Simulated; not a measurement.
# YF3 (Pnma): H_F, q = 0, part 2 of 2

Wanted: the geometry of H_F at charge 0 in YF3 (Pnma), and the states that it brings. We take a cell of 64 host atoms with 1 F taken out and 1 H put in.

Plane-wave PAW DFT, PBEsol; relaxation and single points of a defect supercell.

So far: The structure; Geometry, PBEsol.

### Step 3. Single point on the relaxed structure

Level of this step: plane-wave PAW DFT, PBEsol; single point of a neutral defect supercell on the structure relaxed with PBEsol.

The relaxed structure is kept and the sampling changed to a 2×2×2 shifted mesh. This run also reports how far each state near the gap is spread.

The sampling is now a 2×2×2 shifted mesh.

q0.point/input.yaml reads:

```yaml
crystal:
  checkpoint: "../q0.relax.run"
  host: checkpoint
basis:
  ecutwfc: 420
  xc_grid: 2
hamiltonian:
  xc: pbesol
kpoints:
  mp_grid: { grid: [2, 2, 2], shift: [0.5, 0.5, 0.5] }
scf:
  occupations: { method: fermi_dirac, width: 0.01 }
  max_iter: 100
output:
  forces: true
  eigenvalues: true
  charged_corrections:
    epsilon: [2.82, 2.74, 2.68]
    static_epsilon: [10.04, 9.91, 15.72]
    defect_position: [0.363448, 0.386552, 0.544726]
  eigenstates: { localisation: true }
  populations: true
  band_densities: [{ bands: [v1, v1] }, { bands: [c1, c1] }]
  write_density: true
  write_potential: true
  volumetric_format: npy
checkpoint:
  read: "../q0.relax.run"
  write: "../q0.point.run"
  compress: false
  write_wavefunctions: false
  write_every: 100000
```

The run is started by

```
> dft run input.yaml --threads 4 --pin off --max-ram 7536MiB --backend cpu --events-out ev --progress --plain --runs-dir out
```

Numbers of over 12 decimals in the logs are rounded to 6 here.

Log:

```text
[...]
crystal.checkpoint: the structure is that of <dir>, a `relax` run, at its step 5: its result, under pbesol at a charge of 0 e; 64 atoms read, 0 with a starting moment; crystal.structure_sha256 for this input is
[...]
Crystal: 64 atoms, lattice volume = 756.720 Å³
Basis set: ecut = 420 eV, 14795 PW (Γ), exchange–correlation on 128×128×120 points (8 copies of the dense FFT grid, shifted against one another)
Bands: 317, of which v1, the nominal top of the filled ones, is band 253 counted from 1 (252 counted from 0)
Symmetry: 1 space group operations
[...]
k-points: 4 of 8 (time reversal used)
[...]
Stability of the state it starts from, as read at its close in the unpolarized treatment: not read negative (Ritz values of 1 − χ₀K, real part plus size of imaginary part, from 1.1 to 1.7, by its mixing steps under no symmetry)
[...]
iter 1 solved again at ethr=3.81e-8 eV; its pass at ethr=3.10e-3 eV (dr2=1.93e-4 eV) is discarded
[...]
SCF iter   3: F=-98487.167595 eV  HF=-98487.167595 eV  |F-HF|=4.94e-8  |Δ(HF+E_count)|=   3.71e-7  Δρ=4.40e-6  dr2=5.50e-8  ethr=1.98e-11  ⟨swp⟩=9.0  Hψ=7090  notcnv=0
SCF 1 converged in 3 iterations: F = -98487.167595 eV  dr2 = 5.50e-8
[...]
SCF converged after 3 iterations
Free energy (F): -98487.167595 eV
[...]
Internal energy: -98487.167595 eV  (E = F + TS)
E sigma→0 (E₀):  -98487.167595 eV
Fermi energy:    10.278926 eV
[...]
--- Forces (eV/Å), atoms counted from 1 ---
  atom   1  Y      0.00759865     0.00082235    -0.00202940
  atom   2  Y     -0.00869522    -0.00009175    -0.00223559
  [... 2 atoms left out ...]
  atom   5  Y     -0.00254269    -0.00004328     0.00888276
  [... 5 atoms left out ...]
  atom  11  F     -0.00152502    -0.00181078    -0.00056105
  [... 3 atoms left out ...]
  atom  15  F     -0.00131687     0.00120623    -0.00233353
  [... 12 atoms left out ...]
  atom  28  F     -0.00162927     0.00165441     0.00021775
  [... 2 atoms left out ...]
  atom  31  F     -0.00010783    -0.00165391     0.00029170
  [... 5 atoms left out ...]
  atom  37  Y     -0.00574164     0.00099702    -0.00780296
  [... 3 atoms left out ...]
  atom  41  F     -0.00194769    -0.00263297    -0.00141337
  [... 9 atoms left out ...]
  atom  51  H      0.00758653     0.00025780    -0.00188251
  [... 6 atoms left out ...]
  atom  58  F     -0.00261014     0.00313326    -0.00045762
  [... 6 atoms left out ...]
  max |Σ_I F_I| component: 1.81e-5 eV/Å
--- Band table (eV) ---
[...]
[... further k-points left out ...]
--- Löwdin populations: 64 sites ---
  site symbol       q [e]
     0      Y      9.6958
     1      Y      9.6271
  [... 2 atoms left out ...]
     4      Y      9.6785
  [... 5 atoms left out ...]
    10      F      7.4201
  [... 3 atoms left out ...]
    14      F      7.4169
  [... 12 atoms left out ...]
    27      F      7.4201
  [... 2 atoms left out ...]
    30      F      7.4169
  [... 5 atoms left out ...]
    36      Y      9.6856
  [... 3 atoms left out ...]
    40      F      7.4191
  [... 9 atoms left out ...]
    50      H      1.3065
  [... 6 atoms left out ...]
    57      F      7.4190
  [... 6 atoms left out ...]
  spilling = 0.002690 (of n_electrons = 506.000000)
--- Band densities, each state counted as filled ---
  window                                       electrons  max residual (eV)  cut levels
  bands: [v1, v1]                               2.000000            8.0e-10           0
  bands: [c1, c1]                               2.000000             1.1e-4           0
```

Elapsed: 64 s, on 4 threads of Arm Neoverse V1, shared host; peak memory 4.2 GiB; 4.2 min of CPU time.

In the SCF lines HF is the Harris–Foulkes energy and dr2 the Hartree energy of the density residual, in eV; the loop may stop once dr2 is under the threshold and the program's other checks hold. Hψ counts applications of the Hamiltonian.

Under PBEsol at a 2×2×2 shifted mesh the largest force component on this structure is 0.02 eV/Å.

From eigenstates.tsv, first k-point; energies on the run's zero. The participation number counts the atoms that a state is spread over, of 64; bands count from 0.

| spin | band | energy (eV) | occupation | participation | largest share on | share |
| --- | --- | --- | --- | --- | --- | --- |
| both | 247 | 5.353 | 2.00 | 26.1 | F64 | 0.08 |
| both | 248 | 5.371 | 2.00 | 18.0 | F19 | 0.16 |
| both | 249 | 5.388 | 2.00 | 26.9 | F23 | 0.08 |
| both | 250 | 5.395 | 2.00 | 24.4 | F20 | 0.09 |
| both | 251 | 5.407 | 2.00 | 30.2 | F56 | 0.06 |
| both | 252 | 7.497 | 2.00 | 2.0 | H51 | 0.70 |
| both | 253 | 13.067 | 0.00 | 9.3 | Y5 | 0.20 |
| both | 254 | 13.364 | 0.00 | 12.2 | Y37 | 0.24 |
| both | 255 | 13.482 | 0.00 | 25.7 | Y3 | 0.09 |
| both | 256 | 13.534 | 0.00 | 22.8 | Y38 | 0.09 |
| both | 257 | 13.554 | 0.00 | 30.6 | Y36 | 0.09 |

Under PBEsol at the first k-point of a 2×2×2 shifted mesh, the highest filled state is spread over 2 of 64 atoms, and the lowest empty one, 5.57 eV above it, is spread over 9 of 64 atoms.

Löwdin populations of the atoms near the centre, and their excess over far atoms of the same element, which can also hold differences between inequivalent host sites (the log counts sites from 0):

| atom | distance from the centre (Å) | electrons | excess |
| --- | --- | --- | --- |
| H51 | 0.02 | 1.306 | - |
| Y37 | 2.27 | 9.686 | 0.059 |
| Y1 | 2.28 | 9.696 | 0.069 |
| Y5 | 2.50 | 9.679 | 0.052 |
| F15 | 2.55 | 7.417 | -0.013 |
| F31 | 2.56 | 7.417 | -0.013 |
| F58 | 2.73 | 7.419 | -0.010 |
| F41 | 2.74 | 7.419 | -0.010 |

Smooth density of the highest filled band in the ab plane at fractional z = 0.545, through the centre, with atoms of Y and F and H within 0.45 Å of it.

Ten steps, logarithmic in the rise over the least value, from '_' (0.0 Å⁻³) to '@' (1.3 Å⁻³), each cell a mean:
```
____________________________________________________
____________________________________________________
____________________________________________________
____________________________________________________
____________________________________________________
____________________________________________________
__________________..________________________________
__________________....______________________________
____________________________________________________
__________..________________________________________
________....__........______________________________
____________..--------::..__________________________
__________..--++++**++==::..________________________
..________..==++##%%##++--..________________________
......____..--++%%@@@@**==::________________________
__________..::==**%%##**==::________________________
____________..--==++++==--..________________________
______________..::----::..__________________________
__________________....______________________________
____________________________________________________
____________________________________________________
____________________________________________________
____________________________________________________
____________________________________________________
```
Columns run along a (9.3 Å), rows up along b (9.3 Å). Atoms in or near the plane, at fractional coordinates: Y at (0.31, 0.94), Y at (0.81, 0.44), F at (0.36, 0.70), F at (0.86, 0.20), H at (0.36, 0.39), F at (0.86, 0.89), F at (0.05, 0.39), F at (0.55, 0.89).

Smooth density of the lowest empty band in the ab plane at fractional z = 0.545, through the centre, with atoms of Y and F and H within 0.45 Å of it.

Values in Å⁻³, 13 rows by 16 columns, each cell a mean:
```
0.00 0.00 0.00 0.00 0.00 0.00 0.00 0.00 0.00 0.00 0.00 0.00 0.00 0.00 0.00 0.00
0.00 0.00 0.00 0.00 0.00 0.00 0.00 0.00 0.00 0.00 0.00 0.00 0.00 0.00 0.00 0.00
0.00 0.00 0.00 0.00 0.00 0.00 0.00 0.00 0.00 0.00 0.00 0.00 0.00 0.00 0.00 0.00
0.00 0.00 0.01 0.00 0.00 0.00 0.00 0.00 0.00 0.00 0.00 0.00 0.00 0.00 0.00 0.00
0.00 0.02 0.05 0.01 0.00 0.00 0.00 0.00 0.00 0.00 0.00 0.00 0.00 0.00 0.00 0.00
0.00 0.02 0.03 0.08 0.06 0.01 0.00 0.00 0.00 0.00 0.00 0.00 0.00 0.00 0.00 0.00
0.00 0.00 0.02 0.12 0.09 0.02 0.00 0.00 0.00 0.00 0.00 0.00 0.00 0.00 0.00 0.00
0.00 0.01 0.00 0.02 0.02 0.01 0.00 0.00 0.00 0.00 0.00 0.00 0.00 0.00 0.00 0.00
0.00 0.00 0.00 0.00 0.00 0.00 0.01 0.01 0.01 0.00 0.00 0.00 0.00 0.00 0.00 0.00
0.00 0.00 0.00 0.00 0.00 0.00 0.01 0.01 0.01 0.00 0.00 0.00 0.00 0.00 0.00 0.00
0.00 0.00 0.00 0.00 0.00 0.00 0.00 0.00 0.00 0.00 0.00 0.00 0.00 0.00 0.00 0.00
0.00 0.00 0.00 0.00 0.00 0.00 0.00 0.00 0.00 0.00 0.00 0.00 0.00 0.00 0.00 0.00
0.00 0.00 0.00 0.00 0.00 0.00 0.00 0.00 0.00 0.00 0.00 0.01 0.00 0.00 0.00 0.00
```
Columns run along a (9.3 Å), rows up along b (9.3 Å). Atoms in or near the plane, at fractional coordinates: Y at (0.31, 0.94), Y at (0.81, 0.44), F at (0.36, 0.70), F at (0.86, 0.20), H at (0.36, 0.39), F at (0.86, 0.89), F at (0.05, 0.39), F at (0.55, 0.89).

Valence density in the ab plane at fractional z = 0.545, through the centre, with atoms of Y and F and H within 0.45 Å of it. It is the smooth field of the valence electrons, not physical close to the nuclei.

Ten steps, logarithmic in the rise over the least value, from '0' (0 e/Å³) to '9' (12 e/Å³), each cell a mean:
```
00011367774223432222244320
00011367775347874111378741
00011246664258985201489962
00122123442136874100368752
00122112332113432000134421
00122113565311110000001100
00011114798520011000000000
00011114798521122210000111
11123333465310133321001122
11245542222100123321111122
11245653100000012222332111
11234542110000001124665311
44322322221000001136776522
78741112343100001136777534
89852002354210001124666424
68741001233210012212444213
34420000111100012211233211
11100000000000012211256531
00110000000000001111479852
01222100001110001111379852
01333211111221112333246531
01233211111221124554222210
00122223321111124565310000
00011246653111123454211100
```
Columns run along a (9.3 Å), rows up along b (9.3 Å). Atoms in or near the plane, at fractional coordinates: Y at (0.31, 0.94), Y at (0.81, 0.44), F at (0.36, 0.70), F at (0.86, 0.20), H at (0.36, 0.39), F at (0.86, 0.89), F at (0.05, 0.39), F at (0.55, 0.89).

### Step 4. Results

| Property | Result |
| --- | --- |
| charge | 0 |
| total moment | none, the run has no spin polarisation |
| energy gained in the first finished relaxation of this state as set up | 0.65 eV, from the randomly displaced start |
| largest displacement from the ideal sites | 0.02 Å |
| neighbours of H51 | Y 2.27, Y 2.29, Y 2.50, F 2.54, F 2.54, F 2.75, F 2.75, F 2.76, F 2.76, F 2.80, F 2.81 Å |
| move of H51 off its site | 0.01 Å |
| highest filled state at the first k-point | spread over 2 of 64 atoms |
| lowest empty state at the first k-point | 5.57 eV above it, spread over 9 of 64 atoms |

What this shows: At charge 0 the cell relaxes by 0.65 eV from its start (a figure that depends in part on that start) in its first finished relaxation; after the last one (PBEsol) atoms stand up to 0.02 Å from the ideal sites; at the first k-point the highest filled state is spread over 2 of 64 atoms and the lowest empty one lies 5.57 eV above it. place-levels (PBEsol) holds charge 0 at 0 μB, and puts (+1/0) at 2.04 eV and (0/−1) at 7.45 eV above the valence top, with a gap of 7.89 eV. The energy fell by 0.654 eV from the randomly displaced start; against the sites as typed, F15 ends farthest off, by 0.02 Å, once the mean shift is taken out. What this leaves open: the images are only 8.7 Å apart; PBEsol makes the gap too small and tends to spread out bound carriers.

[Logs are printed without paths, hosts, clocks, repeated set-up lines and the standing remarks that a program may print on its own settings, such as how far it seeks lower states.]

[Hosts, paths, dates, database ids (printed as entryN), source tags and the programs' standing remarks are cut or masked in the printed files.]

[A defect's name tells the site on which it was built; relaxed atoms can leave that site.]

[For some hosts the program warned that the k-mesh of the response run may be too coarse for force constants and the static dielectric constant; such warnings are not shown here.]
